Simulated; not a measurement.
# Mg2Ge (Fm-3m): phonons against volume, part 3 of 4

Aim: how the vibrations of Mg2Ge shift with volume, and the expansion that follows.

DFT PBE, scalar-relativistic, plane waves, PAW.

So far, highest frequency (cm⁻¹): step 5 (lattice dynamics at this volume, V/V0 1) 324.

The database entry behind the starting cell differs from later determinations by our own check (0.1 to 0.3 % short, probably kX units), so it need not match the best structure at ambient conditions.

## (6) Single point at a scaled cell, V/V0 1.015

Symmetry fixes every atom, so a single point at the scaled cell gives the energy and pressure of this member.

The cell differs from the one that the last finished run ended in (a 4.541 → 4.564 Å, b 4.541 → 4.564 Å, c 4.541 → 4.564 Å).

The input, input.yaml:

```yaml
crystal:
  lattice:
    - [0.0, 3.2269344853, 3.2269344853]
    - [3.2269344853, 0.0, 3.2269344853]
    - [3.2269344853, 3.2269344853, 0.0]
  atoms:
    - { symbol: Mg, position: [0.25, 0.25, 0.25] }
    - { symbol: Mg, position: [0.75, 0.75, 0.75] }
    - { symbol: Ge, position: [0.0, 0.0, 0.0] }
kpoints:
  mp_grid: { grid: [12, 12, 12] }
hamiltonian:
  xc: pbe
scf:
  occupations: { method: gaussian, width: 0.01 }
output:
  forces: true
  stress: true
  eigenvalues: true
  write_density: true
  write_potential: true
  elf: true
  volumetric_format: npy
```

The run is started by

```sh
dft run input.yaml --threads 4 --pin off --max-ram 8192MiB --backend cpu --events-out ev --progress --plain --runs-dir out
```

Numbers of over 12 decimals in the logs are rounded to 6 here.

Output:

```text
[...]
Crystal: 3 atoms, lattice volume = 67.205 Å³
Basis set: ecut = 420 eV, 1363 PW (Γ), exchange–correlation on 64×64×64 points (8 copies of the dense FFT grid, shifted against one another)
Bands: 21, of which v1, the nominal top of the filled ones, is band 17 counted from 1 (16 counted from 0)
Symmetry: 48 space group operations
[...]
k-points: 72 of 1728
[...]
SCF iter   1: F=—  HF=-8143.423921 eV  |F-HF|=—  |Δ(HF+E_count)|=         —  Δρ=4.45e-3  dr2=3.57e-2  ethr=1.77e-3  ⟨swp⟩=6.1  Hψ=6739  notcnv=0
[...]
SCF iter   6: F=-8143.414302 eV  HF=-8143.414302 eV  |F-HF|=1.49e-8  |Δ(HF+E_count)|=   2.75e-7  Δρ=3.79e-6  dr2=7.22e-9  ethr=2.94e-10  ⟨swp⟩=9.3  Hψ=10342  notcnv=0
SCF 1 converged in 6 iterations: F = -8143.414302 eV  dr2 = 7.22e-9
[...]
SCF converged after 6 iterations
Free energy (F): -8143.414302 eV
[...]
Internal energy: -8143.414302 eV  (E = F + TS)
E sigma→0 (E₀):  -8143.414302 eV
Fermi energy:    6.684997 eV
[...]
--- Stress (GPa, compression-positive) ---
       -0.715803       0.000000      -0.000000
       -0.000000      -0.715803      -0.000000
       -0.000000      -0.000000      -0.715803
  P = ⅓ Tr σ = -0.7158 GPa (-7.158 kbar)
--- Band table (eV; the first three rows and the last of 72) ---
  k-point 0: bands = [... 13 lower, -3.0095, 6.5955, 6.5955, 6.5955, 7.4597, 9.3551, 9.3551, 9.3551]
  k-point 1: bands = [... 13 lower, -2.9534, 5.8045, 6.5212, 6.5212, 7.9718, 9.4886, 9.4897, 9.4897]
  k-point 2: bands = [... 13 lower, -2.7899, 4.6924, 6.3485, 6.3485, 8.0818, 9.7536, 9.7536, 10.2064]
  k-point 71: bands = [... 13 lower, -1.3651, 2.9916, 2.9916, 3.9751, 9.3520, 10.2262, 10.2613, 10.2613]
```

Wall time 2.9 s (4 threads of Arm Neoverse N1, shared host); peak memory 0.39 GiB.

Numbers from this step:

| Property | Result |
| --- | --- |
| pressure | -0.7158 GPa |
| gap on the k-mesh | 0.1791 eV |
| volume per atom | 22.40 Å³ |

Electrostatic potential energy in the ac plane of a cell with a along [110], b along [-110] and c along [001] of the cube at fractional y = 0.000, with atoms of Mg and Ge within 0.2 Å of it. With pseudopotentials it is smooth inside the atoms' cores, unlike the true potential.

Values in eV, 10 rows by 16 columns, each cell a mean:
```
-28  -9   6   5   4   6  -2 -24 -28  -9   6   5   4   6  -2 -24
  0   5   2 -21 -28  -2   5   1   0   5   2 -21 -28  -2   5   1
  9   7  -2 -48 -59 -11   6   9   9   7  -2 -48 -59 -11   6   9
 10   8   4 -10 -14   1   8   9  10   8   4 -10 -14   1   8   9
 10   9   8   6   6   8   9  10  10   9   8   6   6   8   9  10
 10   9   7   5   4   7   9  10  10   9   7   5   4   7   9  10
 10   8   2 -21 -28  -2   7   9  10   8   2 -21 -28  -2   7   9
  8   7  -2 -48 -59 -11   6   8   8   7  -2 -48 -59 -11   6   8
 -7   2   3 -10 -14   1   4  -5  -7   2   3 -10 -14   1   4  -5
-32 -12   6   6   6   7  -4 -28 -32 -12   6   6   6   7  -4 -28
```
Columns run along a (9.1 Å; values clipped at the 3rd and 97th percentile), rows up along c (6.5 Å), edges of the conventional cell, whose origin can differ from the input's. Atoms in or near the plane, at fractional coordinates: Mg at (0.25, 0.25), Mg at (0.75, 0.25), Mg at (0.25, 0.75), Mg at (0.75, 0.75), Ge at (0.00, 0.00), Ge at (0.50, 0.00).

ELF in the ac plane of a cell with a along [110], b along [-110] and c along [001] of the cube at fractional y = 0.000, with atoms of Mg and Ge within 0.2 Å of it. It is the smooth field of the valence electrons, not physical close to the nuclei.

Values, 10 rows by 16 columns, each cell a mean:
```
0.16 0.44 0.64 0.31 0.25 0.57 0.53 0.22 0.16 0.44 0.64 0.31 0.25 0.57 0.53 0.22
0.52 0.63 0.33 0.22 0.26 0.23 0.60 0.55 0.52 0.63 0.33 0.22 0.26 0.23 0.60 0.55
0.48 0.41 0.13 0.34 0.34 0.17 0.33 0.48 0.48 0.41 0.13 0.34 0.34 0.17 0.33 0.48
0.13 0.14 0.09 0.15 0.18 0.08 0.13 0.14 0.13 0.14 0.09 0.15 0.18 0.08 0.13 0.14
0.03 0.07 0.17 0.25 0.26 0.21 0.10 0.04 0.03 0.07 0.17 0.25 0.26 0.21 0.10 0.04
0.04 0.08 0.16 0.19 0.19 0.17 0.10 0.04 0.04 0.08 0.16 0.19 0.19 0.17 0.10 0.04
0.21 0.19 0.08 0.22 0.27 0.10 0.16 0.21 0.21 0.19 0.08 0.22 0.27 0.10 0.16 0.21
0.55 0.50 0.17 0.34 0.34 0.18 0.41 0.56 0.55 0.50 0.17 0.34 0.34 0.18 0.41 0.56
0.44 0.60 0.43 0.18 0.18 0.29 0.63 0.48 0.44 0.60 0.43 0.18 0.18 0.29 0.63 0.48
0.11 0.39 0.64 0.41 0.33 0.62 0.50 0.15 0.11 0.39 0.64 0.41 0.33 0.62 0.50 0.15
```
Columns run along a (9.1 Å), rows up along c (6.5 Å), edges of the conventional cell, whose origin can differ from the input's. Atoms in or near the plane, at fractional coordinates: Mg at (0.25, 0.25), Mg at (0.75, 0.25), Mg at (0.25, 0.75), Mg at (0.75, 0.75), Ge at (0.00, 0.00), Ge at (0.50, 0.00).

Valence density in the ac plane of a cell with a along [110], b along [-110] and c along [001] of the cube at fractional y = 0.000, with atoms of Mg and Ge within 0.2 Å of it. It is the smooth field of the valence electrons, not physical close to the nuclei.

Ten steps, logarithmic in the rise over the least value, from '_' (0 e/Å³) to '@' (39 e/Å³), each cell a mean:
```
%%++::..____________..--##%%++::..____________..--##
==::....____________..::--==::....____________..::--
......____::----..____..........____::----..____....
________..++%%##--________________..++%%##--________
________..**%%%%==________________..**%%%%==________
__________==**++::__________________==**++::________
____________....______________________....__________
____________________________________________________
____________________________________________________
____________________________________________________
____________________________________________________
__________..----____________________..----__________
________..++%%##--________________..++%%##--________
________..**%%%%==________________..**%%%%==________
....______==**++::______......______==**++::______..
::....______....____....::::....______....____....::
**==....____________..::++**==....____________..::++
@@**::..____________..==%%@@**::..____________..==%%
```
Columns run along a (9.1 Å), rows up along c (6.5 Å), edges of the conventional cell, whose origin can differ from the input's. Atoms in or near the plane, at fractional coordinates: Mg at (0.25, 0.25), Mg at (0.75, 0.25), Mg at (0.25, 0.75), Mg at (0.75, 0.75), Ge at (0.00, 0.00), Ge at (0.50, 0.00).

## (7) Lattice dynamics at this volume, V/V0 1.015

The same q-mesh and k-mesh are kept at every volume, so that much of their error can cancel in the differences.

input.yaml, the sections that differ from step 6:

```yaml
output:
  eigenvalues: true
phonons:
  method: dfpt
  qmesh: [4, 4, 4]
  temperatures: { t_max: 1000, t_step: 50 }
  qpath:
    path:
      - [[0.0, 0.0, 0.0], [0.5, 0.0, 0.5], [0.625, 0.25, 0.625]]
      - [[0.375, 0.375, 0.75], [0.0, 0.0, 0.0], [0.5, 0.5, 0.5], [0.5, 0.25, 0.75], [0.5, 0.0, 0.5]]
    npoints: 10
# crystal, kpoints, hamiltonian, scf: as in step 6
```

Output:

```text
[...]
Crystal: 3 atoms, lattice volume = 67.205 Å³
Basis set: ecut = 420 eV, 1363 PW (Γ), exchange–correlation on 64×64×64 points (8 copies of the dense FFT grid, shifted against one another)
Bands: 21, of which v1, the nominal top of the filled ones, is band 17 counted from 1 (16 counted from 0)
Symmetry: 48 space group operations
k-points: 72 of 1728
[...]
ω (cm⁻¹)  modes    IR ((D/Å)²/amu)
[...]
246.82      1            10.9647
  optical modes at Γ + LO–TO along q̂ = [0.0000, 0.0000, 1.0000]:
      ω (cm⁻¹)  modes    IR ((D/Å)²/amu)
        202.25      2            21.9294
        243.43      3             0.0000
        246.82      1            10.9647
--- Phonons (arbitrary-q DFPT): 8 irreducible q on the 4×4×4 mesh ---
[...]
interpolated dispersion: 63 rows × 9 modes
[...]
[key lines of the parts left out:]
SCF converged after 8 iterations
Free energy (F): -8143.414302 eV
Fermi energy:    6.684958 eV
```

Wall time 17 min (4 threads); peak memory 4.9 GiB.

No mode is imaginary beyond numerical noise at the solved wavevectors. The highest zone-centre mode (no LO–TO term) moved by -2.0 % for a volume change of +1.5 %.

## (8) Single point at a scaled cell, V/V0 0.985

Symmetry fixes every atom, so a single point at the scaled cell gives the energy and pressure of this member.

input.yaml, the sections that differ from step 7:

```yaml
crystal:
  lattice:
    - [0.0, 3.1948235542, 3.1948235542]
    - [3.1948235542, 0.0, 3.1948235542]
    - [3.1948235542, 3.1948235542, 0.0]
  atoms:
    - { symbol: Mg, position: [0.25, 0.25, 0.25] }
    - { symbol: Mg, position: [0.75, 0.75, 0.75] }
    - { symbol: Ge, position: [0.0, 0.0, 0.0] }
output:
  forces: true
  stress: true
  eigenvalues: true
# kpoints, hamiltonian, scf: as in step 7
# phonons: removed
```

Output:

```text
[...]
Crystal: 3 atoms, lattice volume = 65.218 Å³
Basis set: ecut = 420 eV, 1243 PW (Γ), exchange–correlation on 64×64×64 points (8 copies of the dense FFT grid, shifted against one another)
Bands: 21, of which v1, the nominal top of the filled ones, is band 17 counted from 1 (16 counted from 0)
Symmetry: 48 space group operations
[...]
k-points: 72 of 1728
[...]
P = ⅓ Tr σ = 0.7731 GPa (7.731 kbar)
--- Band table (eV; the first three rows and the last of 72) ---
  k-point 0: bands = [... 13 lower, -2.8590, 6.8729, 6.8729, 6.8729, 7.9035, 9.6947, 9.6947, 9.6947]
  k-point 1: bands = [... 13 lower, -2.8009, 6.0961, 6.7975, 6.7975, 8.3902, 9.8320, 9.8320, 9.8493]
  k-point 2: bands = [... 13 lower, -2.6315, 4.9617, 6.6223, 6.6223, 8.4849, 10.0992, 10.0992, 10.6175]
  k-point 71: bands = [... 13 lower, -1.1394, 3.2101, 3.2101, 4.1852, 9.6494, 10.5990, 10.6471, 10.6471]
[key lines of the parts left out:]
SCF converged after 6 iterations
Free energy (F): -8143.414185 eV
Fermi energy:    6.949370 eV
```

Wall time 2.2 s (4 threads); peak memory 0.39 GiB; 7.9 s of CPU time.

The run ends at a pressure of 0.77 GPa.

## (9) Lattice dynamics at this volume, V/V0 0.985

The same q-mesh and k-mesh are kept at every volume, so that much of their error can cancel in the differences.

input.yaml, the sections that differ from step 8:

```yaml
output:
  eigenvalues: true
phonons:
  method: dfpt
  qmesh: [4, 4, 4]
  temperatures: { t_max: 1000, t_step: 50 }
  qpath:
    path:
      - [[0.0, 0.0, 0.0], [0.5, 0.0, 0.5], [0.625, 0.25, 0.625]]
      - [[0.375, 0.375, 0.75], [0.0, 0.0, 0.0], [0.5, 0.5, 0.5], [0.5, 0.25, 0.75], [0.5, 0.0, 0.5]]
    npoints: 10
# crystal, kpoints, hamiltonian, scf: as in step 8
```

Output:

```text
[...]
Crystal: 3 atoms, lattice volume = 65.218 Å³
Basis set: ecut = 420 eV, 1243 PW (Γ), exchange–correlation on 64×64×64 points (8 copies of the dense FFT grid, shifted against one another)
Bands: 21, of which v1, the nominal top of the filled ones, is band 17 counted from 1 (16 counted from 0)
Symmetry: 48 space group operations
k-points: 72 of 1728
[...]
ω (cm⁻¹)  modes    IR ((D/Å)²/amu)
[...]
257.60      1            10.4503
  optical modes at Γ + LO–TO along q̂ = [0.0000, 0.0000, 1.0000]:
      ω (cm⁻¹)  modes    IR ((D/Å)²/amu)
        213.80      2            20.9006
        253.37      3             0.0000
        257.60      1            10.4503
--- Phonons (arbitrary-q DFPT): 8 irreducible q on the 4×4×4 mesh ---
[...]
interpolated dispersion: 63 rows × 9 modes
[...]
[key lines of the parts left out:]
SCF converged after 8 iterations
Free energy (F): -8143.414185 eV
Fermi energy:    6.949336 eV
```

Run time: 16 min. Hardware: 4 threads; peak memory 4.8 GiB; 64 min of CPU time.

LO-TO term included. The phonon branches at the labelled points (cm⁻¹):

```tsv
point	branch 1	branch 2	branch 3	branch 4	branch 5	branch 6	branch 7	branch 8	branch 9
Γ	0	0	0	214	214	253	253	253	258
halfway	77	77	131	190	190	208	252	252	288
X	115	115	149	154	154	162	259	259	329
halfway	114	124	140	152	159	176	256	258	320
U	112	126	142	158	170	192	246	252	300
jump to K	112	126	142	158	170	192	246	252	300
halfway	85	86	131	186	216	224	231	240	283
Γ	0	0	0	214	214	253	253	253	258
halfway	66	66	124	209	216	216	239	239	286
L	84	84	154	218	218	218	231	231	280
halfway	105	112	152	176	182	221	223	258	279
W	134	134	137	145	158	223	223	268	281
halfway	122	126	142	146	156	188	250	260	310
X	115	115	149	154	154	162	259	259	329
```

The phonon branches as a text plot (rows in cm⁻¹):

```
    323 |         ******                                      ***
    309 |        *      **                                   *
    295 |       *         **                                *
    281 |    ***            ******        ******************
    268 |  **                     ****  **             ******
    254 |*******************     **********          **      ****
    240 |  **             ******* ***    * ****   ***       **
    226 |    **             ********      *    *************
    213 |***   *            *****   ****************   **  *
    199 |   ***            * **  ****        **    **       **
    185 |      **       *****  **                    **       *
    172 |        ***  ** ** ***                       **       **
    158 |        ************                  ******** *********
    144 |       *    *** *** ***             **        **********
    130 |      *       ****     *           *            *****
    117 |    **     *********    *                    ***     ***
    103 |         **        ****           *        ***
     89 |   *   **             ** **            *****
     75 |      *                 *        *  ***
     62 |  * **                   ***    * **
     48 |   *                             *
     34 | **                        **  **
     21 | *                          *  *
      7 |*                            **
         Γ           X  U|K            Γ         L        W     X
```

No mode is imaginary beyond numerical noise at the solved wavevectors. The highest zone-centre mode (no LO–TO term) moved by +2.0 % for a volume change of -1.5 %.

## (10) Single point at a scaled cell, V/V0 1.03

Symmetry fixes every atom, so a single point at the scaled cell gives the energy and pressure of this member.

The cell differs from the one that the last finished run ended in (a 4.518 → 4.586 Å, b 4.518 → 4.586 Å, c 4.518 → 4.586 Å).

input.yaml, the sections that differ from step 9:

```yaml
crystal:
  lattice:
    - [0.0, 3.2427530443, 3.2427530443]
    - [3.2427530443, 0.0, 3.2427530443]
    - [3.2427530443, 3.2427530443, 0.0]
  atoms:
    - { symbol: Mg, position: [0.25, 0.25, 0.25] }
    - { symbol: Mg, position: [0.75, 0.75, 0.75] }
    - { symbol: Ge, position: [0.0, 0.0, 0.0] }
output:
  forces: true
  stress: true
  eigenvalues: true
# kpoints, hamiltonian, scf: as in step 9
# phonons: removed
```

Output:

```text
[...]
Crystal: 3 atoms, lattice volume = 68.198 Å³
Basis set: ecut = 420 eV, 1363 PW (Γ), exchange–correlation on 64×64×64 points (8 copies of the dense FFT grid, shifted against one another)
Bands: 21, of which v1, the nominal top of the filled ones, is band 17 counted from 1 (16 counted from 0)
Symmetry: 48 space group operations
[...]
k-points: 72 of 1728
[...]
P = ⅓ Tr σ = -1.3775 GPa (-13.775 kbar)
--- Band table (eV; the first three rows and the last of 72) ---
  k-point 0: bands = [... 13 lower, -3.0816, 6.4625, 6.4625, 6.4625, 7.2468, 9.1926, 9.1926, 9.1926]
  k-point 1: bands = [... 13 lower, -3.0265, 5.6636, 6.3888, 6.3888, 7.7720, 9.3158, 9.3258, 9.3258]
  k-point 2: bands = [... 13 lower, -2.8658, 4.5629, 6.2174, 6.2174, 7.8885, 9.5880, 9.5880, 10.0091]
  k-point 71: bands = [... 13 lower, -1.4733, 2.8872, 2.8872, 3.8747, 9.2093, 10.0469, 10.0760, 10.0760]
[key lines of the parts left out:]
SCF converged after 6 iterations
Free energy (F): -8143.407781 eV
Fermi energy:    6.558211 eV
```

The job ended after 2.4 s (4 threads; peak memory 0.39 GiB; 8.6 s of CPU time).

The run ends at a pressure of -1.38 GPa.

## (11) Phonons, V/V0 1.03

The same q-mesh and k-mesh are kept at every volume, so that much of their error can cancel in the differences.

input.yaml, the sections that differ from step 10:

```yaml
output:
  eigenvalues: true
phonons:
  method: dfpt
  qmesh: [4, 4, 4]
  temperatures: { t_max: 1000, t_step: 50 }
  qpath:
    path:
      - [[0.0, 0.0, 0.0], [0.5, 0.0, 0.5], [0.625, 0.25, 0.625]]
      - [[0.375, 0.375, 0.75], [0.0, 0.0, 0.0], [0.5, 0.5, 0.5], [0.5, 0.25, 0.75], [0.5, 0.0, 0.5]]
    npoints: 10
# crystal, kpoints, hamiltonian, scf: as in step 10
```

Output:

```text
[...]
Crystal: 3 atoms, lattice volume = 68.198 Å³
Basis set: ecut = 420 eV, 1363 PW (Γ), exchange–correlation on 64×64×64 points (8 copies of the dense FFT grid, shifted against one another)
Bands: 21, of which v1, the nominal top of the filled ones, is band 17 counted from 1 (16 counted from 0)
Symmetry: 48 space group operations
k-points: 72 of 1728
[...]
ω (cm⁻¹)  modes    IR ((D/Å)²/amu)
[...]
241.56      1            11.2337
  optical modes at Γ + LO–TO along q̂ = [0.0000, 0.0000, 1.0000]:
      ω (cm⁻¹)  modes    IR ((D/Å)²/amu)
        196.65      2            22.4674
        238.67      3             0.0000
        241.56      1            11.2337
--- Phonons (arbitrary-q DFPT): 8 irreducible q on the 4×4×4 mesh ---
[...]
interpolated dispersion: 63 rows × 9 modes
[...]
[key lines of the parts left out:]
SCF converged after 8 iterations
Free energy (F): -8143.407781 eV
Fermi energy:    6.558171 eV
```

It took 17 min on 4 threads; peak memory 5 GiB.

LO-TO term included. The phonon branches at the labelled points (cm⁻¹):

```tsv
point	branch 1	branch 2	branch 3	branch 4	branch 5	branch 6	branch 7	branch 8	branch 9
Γ	0	0	0	197	197	239	239	239	242
halfway	74	74	124	176	176	195	233	233	273
X	110	110	137	141	141	153	239	239	315
halfway	110	119	129	140	146	164	236	237	304
U	108	118	136	146	158	177	227	232	284
jump to K	108	118	136	146	158	177	227	232	284
halfway	82	82	124	173	202	210	213	222	266
Γ	0	0	0	197	197	239	239	239	242
halfway	64	64	117	195	199	199	223	223	270
L	81	81	147	200	204	204	212	212	267
halfway	101	107	146	163	168	204	206	238	263
W	128	128	132	133	145	205	205	247	265
halfway	117	121	134	134	144	174	230	239	294
X	110	110	137	141	141	153	239	239	315
```

The phonon branches as a text plot (rows in cm⁻¹):

```
    308 |         ******                                       **
    295 |        *      *                                     *
    282 |       *        ***                                **
    269 |      *            ******         *****************
    256 |   ***                   ***    **
    243 |****       ****          *******             ***********
    229 |  * *******   ******    *  **  *****       **       **
    216 |   ***            *********      *  ********      **
    203 |                    *********  ********************
    190 |****  *            *  *  ******    ****  ***       *
    177 |    ****        ****** **                  **       *
    164 |       **     ** ** ***                     ***      **
    151 |        ************                  ***************  *
    138 |       *   ******** ***             **        **********
    125 |      *       ***      *                        *****
    111 |    **     *********    *          *         ***     ***
     98 |         **        ****           *        ***
     85 |   *   **             ** **            *****
     72 |      *                 *        *  ***
     59 |  * **                   ***      **
     46 |   *                            **
     33 | **                        **  **
     20 | *                          *  *
      7 |*                            **
         Γ           X  U|K            Γ         L        W     X
```

No mode is imaginary beyond numerical noise at the solved wavevectors. The highest zone-centre mode (no LO–TO term) moved by -3.9 % for a volume change of +3.0 %.

(Continued in part 4 of 4.)

[Logs are printed without paths, hosts, clocks, repeated set-up lines and the standing remarks that a program may print on its own settings, such as how far it seeks lower states.]

[Hosts, paths, dates, database ids (printed as entryN), source tags and the programs' standing remarks are cut or masked in the printed files.]

[A step with changed settings may run another functional than the one named; its input shows which.]

[Of the runs on displaced cells, only some may be shown.]
